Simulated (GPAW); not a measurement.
Ca2RuO4 (Cmce), O K edge of atom 7, with 2 Ru at 1.96 Å and 2 Ca at 2.37 Å (4-fold, site symmetry m). Method: GPAW, LDA, excited-electron core hole (neutral cell), 14-atom cell with 5.3 Å between holes, 4×4×4 k points, dipole transitions, Gaussian full width 0.9 eV up to 4 eV, rising linearly to 3.5 eV at 25 eV.

```
Ru Ca O
1.0
     6.30482   -2.66757    0.00000
     6.30482    2.66757    0.00000
     0.00000    0.00000    5.33842
Ru Ca O
2 4 8
Direct
  0.50000 0.50000 0.50000
  0.00000 0.00000 0.00000
  0.34638 0.34638 0.00000
  0.15362 0.15362 0.50000
  0.84638 0.84638 0.50000
  0.65362 0.65362 0.00000
  0.68112 0.31888 0.81870
  0.81888 0.18112 0.31870
  0.31888 0.68112 0.18130
  0.18112 0.81888 0.68130
  0.83406 0.83406 0.00000
  0.66594 0.66594 0.50000
  0.16594 0.16594 0.00000
  0.33406 0.33406 0.50000
```

Energy from the lowest empty level; a common scale on which the isotropic spectrum has a mean of 1 over the first 20 eV.

```csv
E (eV),curve 1,curve 2,curve 3
-2.0,0.00,0.00,0.00
-1.4,0.00,0.00,0.00
-0.8,0.01,0.01,0.12
-0.2,0.05,0.06,1.16
0.4,0.04,0.04,1.05
1.0,0.24,0.24,0.09
1.6,1.44,1.46,0.01
2.2,1.82,1.81,0.06
2.8,1.47,1.46,0.19
3.4,1.53,1.54,0.33
4.0,1.71,1.69,0.57
4.6,1.83,1.84,1.03
5.2,1.37,1.37,1.32
5.8,1.11,1.04,1.46
6.4,0.87,0.89,1.40
7.0,0.64,0.67,1.07
7.6,0.51,0.51,1.10
8.2,0.59,0.59,1.35
8.8,0.77,0.76,1.47
9.4,0.82,0.82,1.41
10.0,0.83,0.83,1.26
10.6,1.11,1.11,1.09
11.2,1.70,1.69,0.99
11.8,2.31,2.26,1.01
12.4,2.39,2.36,1.08
13.0,1.90,1.93,1.07
13.6,1.30,1.37,0.94
14.2,0.99,1.03,0.76
14.8,0.96,0.94,0.63
15.4,1.00,0.96,0.56
16.0,0.96,0.94,0.55
16.6,0.82,0.82,0.59
17.2,0.65,0.67,0.65
17.8,0.53,0.54,0.69
18.4,0.47,0.48,0.72
19.0,0.46,0.46,0.75
19.6,0.46,0.45,0.78
20.2,0.45,0.44,0.82
20.8,0.42,0.42,0.84
21.4,0.40,0.40,0.82
22.0,0.39,0.39,0.79
22.6,0.39,0.40,0.74
23.2,0.41,0.41,0.71
23.8,0.43,0.43,0.70
24.4,0.45,0.45,0.73
25.0,0.48,0.49,0.78
25.6,0.53,0.54,0.85
26.2,0.59,0.60,0.92
26.8,0.66,0.65,0.99
27.4,0.71,0.70,1.06
28.0,0.75,0.74,1.12
28.6,0.78,0.77,1.17
29.2,0.81,0.80,1.21
29.8,0.84,0.84,1.23
30.4,0.89,0.90,1.24
31.0,0.96,0.98,1.23
31.6,1.03,1.05,1.20
```

Q: The curves are for the electric vector along different Cartesian axes of the cell as given, averaged over the symmetry-equivalent atoms. Which is which?

Curve 1: along z, main maxima 2.0 eV (1.90), 4.4 eV (1.89) and 12.2 eV (2.44). Curve 2: along y, main maxima 2.0 eV (1.91), 4.4 eV (1.89) and 12.2 eV (2.40). Curve 3: along x, main maxima 0.1 eV (1.49), 6.0 eV (1.49) and 8.8 eV (1.47). A K edge sees empty p states; the first features are O p mixed into the empty d states of the Ru neighbours, and the broad ones above probably into the cations' higher empty bands. Each direction probes the empty orbitals that point along it. The unit cell's mesh shows no gap over 0.35 eV. That is right for a metallic compound; for a small-gap or correlated insulator it would be the fault of the functional or of the assumed magnetic order, and the hole would be screened too well. The crystal has 2 inequivalent O sites and not all are shown here, while a measurement adds them all.

Run times and hardware (GPAW, LDA, Ca2RuO4, 14 atoms, cutoff 500 eV), all on 4 MPI ranks of Intel Xeon Platinum 8488C (Sapphire Rapids), shared host:

| run | k-mesh | spectrum's k-mesh | empty bands | core hole | wall time |
| --- | --- | --- | --- | --- | --- |
| SCF | 4×4×4 | – | – | – | 45 s |
| core-level spectrum | 4×3×4 | 4×4×4 | 120 | XCH | 1.9 min |

[Banner, clock and machine lines of the logs are left out without a mark of their own.]

[Logs are printed without paths, hosts, clocks, repeated set-up lines and the standing remarks that a program may print on its own settings, such as how far it seeks lower states.]

[Hosts, paths, dates, database ids (printed as entryN), source tags and the programs' standing remarks are cut or masked in the printed files.]

[Lists of maxima count a maximum above −3 eV only where it reaches 4 % of the highest in the window and stands out from its surroundings by 2 % of it (1.5 % where it reaches 55 %); shoulders and weaker maxima are passed over, and of the rest the first, up to two pre-edge ones and the few strongest are named.]
